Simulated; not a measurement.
# Al2ZnS4 (Fd-3m): S_i (7-fold void), q = −2, part 2 of 2

Aim: the structure, spin and electronic states of S_i (7-fold void) in Al2ZnS4 (Fd-3m) with charge −2. The model is a cell of 56 host atoms with 1 S put in.

Plane-wave PAW DFT, PBEsol; relaxation and single points of a defect supercell at fixed charge in a uniform background.

So far: The structure; Relaxation, PBEsol.

**3. Single point**

Level of this step: plane-wave PAW DFT, PBEsol; single point of a charged defect supercell on the structure relaxed with PBEsol; PAW set soft_1.

Defect states can disperse in a cell of this size, so the energy is taken again at a 2×2×2 shifted mesh, on the relaxed structure. This run also reports how far each state near the gap is spread.

The sampling is now a 2×2×2 shifted mesh.

File qm2.point/input.yaml:

```yaml
crystal:
  checkpoint: "../qm2.relax_smeared.run"
  host: checkpoint
total_charge: -2
basis:
  ecutwfc: 420
  xc_grid: 2
hamiltonian:
  xc: pbesol
  pseudopotentials: { kind: paw, paw: { folder: soft_1 }, xc_functional: pbe }
kpoints:
  mp_grid: { grid: [2, 2, 2], shift: [0.5, 0.5, 0.5] }
scf:
  occupations: { method: fermi_dirac, width: 0.01 }
  max_iter: 60
output:
  forces: true
  eigenvalues: true
  charged_corrections:
    epsilon: 6.54
    static_epsilon: 11.03
    defect_position: [0.490625, 0.25, 0.25]
  eigenstates: { localisation: true }
  populations: true
  band_densities: [{ bands: [v1, v1] }, { bands: [c1, c1] }]
  write_density: true
  write_potential: true
  volumetric_format: npy
  elf: true
checkpoint:
  read: "../qm2.relax_smeared.run"
  write: "../qm2.point.run"
  compress: false
  write_wavefunctions: false
  write_every: 100000
```

Launch:

```bash
dft run input.yaml --threads 4 --pin off --max-ram 7536MiB --backend cpu --events-out ev --progress --plain --runs-dir out
```

Numbers of over 12 decimals in the logs are rounded to 6 here.

Output:

```text
[...]
Warning: at least one further symmetry operation maps every atom of the structure, as the run holds it, onto an atom to within 3.10e-5 (fractional), and is not used: no operation is sought that the atoms, as the run holds them, miss by more than 2.00e-5, [...]
crystal.checkpoint: the structure is that of <dir>, a `relax` run, at its step 9: its result, under pbesol at a charge of -2 e; 57 atoms read, 0 with a starting moment; crystal.structure_sha256 for this input is
[...]
Crystal: 57 atoms, lattice volume = 992.076 Å³
Basis set: ecut = 420 eV, 19381 PW (Γ), exchange–correlation on 144×144×144 points (8 copies of the dense FFT grid, shifted against one another)
Bands: 229, of which v1, the nominal top of the filled ones, is band 172 counted from 1 (171 counted from 0)
Symmetry: 1 space group operations
[...]
k-points: 4 of 8 (time reversal used)
[...]
Stability of the state it starts from, as read at its close in the unpolarized treatment: not read negative (Ritz values of 1 − χ₀K, real part plus size of imaginary part, from 1.1 to 1.5, by its mixing steps under no symmetry)
[...]
iter 1 solved again at ethr=5.63e-5 eV; its pass at ethr=3.10e-3 eV (dr2=1.94e-1 eV) is discarded
[...]
SCF iter   8: F=-63880.546815 eV  HF=-63880.546815 eV  |F-HF|=1.11e-7  |Δ(HF+E_count)|=   2.83e-7  Δρ=3.81e-6  dr2=9.56e-8  ethr=2.91e-11  ⟨swp⟩=19.5  Hψ=9817  notcnv=0
SCF 1 converged in 8 iterations: F = -63880.546815 eV  dr2 = 9.56e-8
[...]
SCF converged after 8 iterations
Free energy (F): -63880.546815 eV
[...]
Internal energy: -63880.546815 eV  (E = F + TS)
E sigma→0 (E₀):  -63880.546815 eV
Fermi energy:    8.554750 eV
[...]
--- Forces (eV/Å), atoms counted from 1 ---
  atom   1  Al    -0.05044673     0.01834322    -0.11727667
  atom   2  Al    -0.05788580     0.13176850    -0.02239658
  [... 8 atoms left out ...]
  atom  11  Al    -0.21916484     0.15618728     0.15657186
  [... 3 atoms left out ...]
  atom  15  Al    -0.22225254    -0.16313023    -0.16387060
  [... 1 atom left out ...]
  atom  17  Zn     0.15405321    -0.01104019    -0.01040842
  [... 5 atoms left out ...]
  atom  23  Zn    -0.00989955     0.07263966    -0.07235288
  atom  24  Zn    -0.00966991    -0.07162028     0.07268285
  atom  25  S     -0.08855125    -0.17351437    -0.17357514
  [... 7 atoms left out ...]
  atom  33  S     -0.06967451     0.15774086     0.15669006
  [... 9 atoms left out ...]
  atom  43  S      0.19492715    -0.02735796     0.03754226
  [... 3 atoms left out ...]
  atom  47  S      0.19457956     0.03752442    -0.02755139
  [... 9 atoms left out ...]
  atom  57  S      0.20355295     0.01507284     0.01536615
  max |Σ_I F_I| component: 3.20e-5 eV/Å
--- Charged-cell corrections in eV (Makov–Payne, q = -2.000 e, ε = 6.540 of the electrons, 11.030 with the ions) ---
[...]
E_corr1          = +1.252739  (monopole, q²α_M/2εL)
  F Makov-Payne    = n/a  (the rows are of the electrons' constant alone; dft place-levels tells what screens the charge)
[...]
--- Band table (eV) ---
[...]
[... further k-points left out ...]
--- Löwdin populations: 57 sites ---
  site symbol       q [e]
     0     Al      2.5852
     1     Al      2.5849
  [... 8 atoms left out ...]
    10     Al      2.6046
  [... 3 atoms left out ...]
    14     Al      2.6076
  [... 1 atom left out ...]
    16     Zn     10.6618
  [... 5 atoms left out ...]
    22     Zn     10.7003
    23     Zn     10.7003
    24      S      6.4949
  [... 7 atoms left out ...]
    32      S      6.4946
  [... 9 atoms left out ...]
    42      S      6.4765
  [... 3 atoms left out ...]
    46      S      6.4765
  [... 9 atoms left out ...]
    56      S      6.4985
  spilling = 0.011081 (of n_electrons = 344.000000)
--- Band densities, each state counted as filled ---
  window                                       electrons  max residual (eV)  cut levels
  bands: [v1, v1]                               2.000000             2.7e-9           0
  bands: [c1, c1]                               2.000000             2.7e-4           0
```

Run time: 81 s. Hardware: 4 threads of Arm Neoverse V1, shared host; peak memory 4 GiB.

Reading the cycles: dr2 is the Hartree energy of the density residual (eV), the measure of convergence; HF is the Harris–Foulkes estimate of the energy, which meets the free energy F at convergence.

Under PBEsol at a 2×2×2 shifted mesh the largest force component on this structure is 0.22 eV/Å, so it isn't at rest in these settings.

From eigenstates.tsv, first k-point; energies on the run's zero. The participation number counts the atoms that a state is spread over, of 57; bands count from 0.

```
spin  band  energy (eV)  occupation  participation  largest share on  share
both   166        6.288        2.00           28.6               S43   0.08
both   167        6.366        2.00           33.2               S41   0.06
both   168        6.751        2.00           10.2               S33   0.23
both   169        7.414        2.00            4.4               S57   0.45
both   170        7.681        2.00           10.3               S57   0.19
both   171        7.972        2.00            8.6               S25   0.24
both   172        9.104        0.00           42.4              Al12   0.05
both   173        9.395        0.00           42.1              Al16   0.06
both   174        9.570        0.00           42.0               Al4   0.05
both   175        9.912        0.00           41.6              Zn21   0.06
both   176        9.986        0.00           45.5              Zn19   0.06
```

Under PBEsol at the first k-point of a 2×2×2 shifted mesh, the highest filled state is spread over 9 of 57 atoms, and the lowest empty one, 1.13 eV above it, is spread over 42 of 57 atoms.

Valence electrons by atom (Löwdin), nearest atoms first, with the excess over far atoms of the same element, which can also hold differences between inequivalent host sites (the log counts sites from 0):

```
atom  distance from the centre (Å)  electrons  excess
 S57                          0.27      6.498   0.041
Al15                          2.15      2.608   0.018
Al11                          2.18      2.605   0.015
Zn17                          2.49     10.662  -0.040
 S47                          2.55      6.476   0.019
 S43                          2.55      6.477   0.019
 S33                          2.78      6.495   0.037
 S25                          2.80      6.495   0.038
```

Smooth density of the highest filled band in the ac plane at fractional y = 0.250, through the centre, with atoms of Zn and S within 0.45 Å of it.

Ten steps, logarithmic in the rise over the least value, from '_' (0.00 × 1e-2 Å⁻³) to '@' (9.57 × 1e-2 Å⁻³), each cell a mean:
```
__________________________________....::::..____________
________....______________________........______________
________......______________________......______________
......____....__________________________________________
....::..________________________________________________
....::::..______________________________::::____________
__..::::..______________________________....____________
__......________________________________________________
__________....__________________________________________
__________..________________________......______________
__________________________________....::....____________
__________________________________..::::::....__________
__________________......____________::::::::..__________
________________..::::..__::------....::::::..__________
______________..::--::..::++****++--..........__________
______________..::::::::++%%%%%%##++::__________________
__________..----..::::--**@@@@%%##++--__________________
__________--****--::======##%%**==::..__________________
__________::++++::..==**##%%##**==--::..________________
________________....::++##@@%%##**++--..________________
______________..::::..::++######**==::..________________
________________::--::....--======::..........__________
________________..::::..____..::..__..::::::..__________
__________________......____________::::::::..__________
```
Columns run along a (10.0 Å), rows up along c (10.0 Å). Atoms in or near the plane, at fractional coordinates: Zn at (0.24, 0.25), Zn at (0.75, 0.75), S at (0.46, 0.25).

Smooth density of the lowest empty band in the ac plane at fractional y = 0.250, through the centre, with atoms of Zn and S within 0.45 Å of it.

Values in units of 1e-3 Å⁻³, 13 rows by 16 columns, each cell a mean:
```
0.8 1.6 1.6 0.5 0.5 1.1 0.9 0.4 0.5 1.0 1.0 0.5 0.3 0.6 1.1 0.9
1.1 1.7 2.1 1.6 1.7 2.1 1.3 0.9 1.0 1.7 2.2 2.4 2.1 1.4 1.5 1.2
0.5 0.8 3.4 5.3 5.6 4.5 1.2 0.4 0.7 1.7 4.3 5.2 5.6 4.2 2.4 1.1
0.4 0.7 3.6 5.8 6.2 4.7 1.1 0.3 0.7 1.7 4.7 6.3 7.7 4.5 2.6 1.1
1.0 1.4 2.3 2.5 2.7 2.7 1.3 0.9 0.9 1.7 2.7 3.3 3.0 2.0 1.6 1.2
0.9 1.7 1.7 0.5 0.4 1.1 1.0 0.5 0.6 1.2 1.2 0.7 0.5 0.7 1.2 1.0
0.8 1.3 1.0 0.5 0.8 1.1 0.7 0.3 0.2 0.6 1.0 0.6 0.3 0.6 1.0 0.8
1.1 1.6 1.3 0.9 0.8 0.6 0.4 0.5 0.3 0.6 1.9 1.4 0.5 1.0 1.3 1.1
0.9 1.6 2.8 2.7 1.5 0.7 2.5 4.4 3.3 0.9 1.5 2.6 3.0 3.2 1.4 0.7
0.6 1.7 3.8 8.8 6.3 2.4 8.5 4.7 8.5 3.0 1.9 3.4 4.4 4.1 1.3 0.2
0.8 1.6 3.1 3.2 1.9 1.2 4.8 6.3 4.8 1.4 1.6 3.0 3.7 3.7 1.4 0.5
1.1 1.5 1.4 1.2 0.9 0.4 0.6 1.1 0.6 0.5 1.7 1.6 1.0 1.3 1.3 1.0
0.8 1.2 0.9 0.6 0.9 1.0 0.6 0.3 0.2 0.6 1.2 0.8 0.2 0.6 1.1 0.8
```
Columns run along a (10.0 Å), rows up along c (10.0 Å). Atoms in or near the plane, at fractional coordinates: Zn at (0.24, 0.25), Zn at (0.75, 0.75), S at (0.46, 0.25).

Valence density in the ac plane at fractional y = 0.250, through the centre, with atoms of Zn and S within 0.45 Å of it. It is the smooth field of the valence electrons, not physical close to the nuclei.

Ten steps, logarithmic in the rise over the least value, from '0' (0 e/Å³) to '9' (25 e/Å³), each cell a mean:
```
0000000000000000000000000000
0011100001110000000000000000
0012110011221000000000000000
0012210011211000001112111000
0011110001110000001356411000
0001000000000000001499621000
0001100000110000001488521000
0011110001111000001233211000
0112211011221000001111111000
0011110011211000000000000000
0001000001110000000000000000
0000000000000000000000000000
0000000000000000000000000000
0000000000000000011100011110
0000000000000000111110112210
0000112211112221111110112110
0000136632233332111000011100
0000259962233233110000000000
0000148852233232110000001100
0000123321123332111100011110
0000011100011111111110112210
0000000000000000011110111110
0000000000000000001000001100
0000000000000000000000000000
```
Columns run along a (10.0 Å), rows up along c (10.0 Å). Atoms in or near the plane, at fractional coordinates: Zn at (0.24, 0.25), Zn at (0.75, 0.75), S at (0.46, 0.25).

From the caveats of place-levels on the PBEsol run of this state at a 2×2×2 shifted mesh, each cut to its opening words:

- charge −2: it parts from the run at its places by a charge that spreads by about 2 Å along one vector (1.7 Å or more is wide), by its potential at epsilon 6.54, taken for [...]
- charge −2: its alignment with the host at atomic sites is doubtful: the mean over the far sites moves by +0.0632 eV from their farther parts to their nearer, more than [...]
- charge −2: the host's ions (past the first shell or, of a walk that freed a part, those that it held) aren't shown at rest: they stand up to 0.142 Å off their sites, 1.59 [...]
- charge −2: its displacements don't fall off away from the defect: farther atoms stand 0.046 Å off the host's places

**4. What came out**

```
charge                                                                 : −2
total moment                                                           : none, the run has no spin polarisation
energy gained in the first finished relaxation of this state as set up : 4.76 eV, from the start as set up
largest displacement from the places given at the start                : 0.69 Å
neighbours of S57                                                      : Zn 2.22, Al 2.35, Al 2.35, S 2.63, S 2.65, S 2.75, S 2.75 Å
highest filled state at the first k-point                              : spread over 9 of 57 atoms
lowest empty state at the first k-point                                : 1.13 eV above it, spread over 42 of 57 atoms
```

**Reading.** At charge −2 the cell relaxes by 4.76 eV from its start (a figure that depends in part on that start) in its first finished relaxation; after the last one (PBEsol) atoms stand up to 0.69 Å from the places given at the start; at the first k-point the highest filled state is spread over 9 of 57 atoms and the lowest empty one lies 1.13 eV above it. place-levels (PBEsol) holds charge −2 at 0 μB. The energy fell by 4.763 eV from the randomly displaced start; against the sites as typed, S25 ends farthest off, by 0.69 Å, once the mean shift is taken out. Against a neutral run at the same places, place-levels reads the difference in charge as wide (2.04 Å where it is widest against the cell, wide from 1.73 Å); the carrier so read can be that of either run. What this leaves open: PBEsol makes the gap too small and tends to spread out bound carriers; force components of up to 0.22 eV/Å remain in a run at the final settings.

[Logs are printed without paths, hosts, clocks, repeated set-up lines and the standing remarks that a program may print on its own settings, such as how far it seeks lower states.]

[Hosts, paths, dates, database ids (printed as entryN), source tags and the programs' standing remarks are cut or masked in the printed files.]

[A defect's name tells the site on which it was built; relaxed atoms can leave that site.]

[For some hosts the program warned that the k-mesh of the response run may be too coarse for force constants and the static dielectric constant; such warnings are not shown here.]
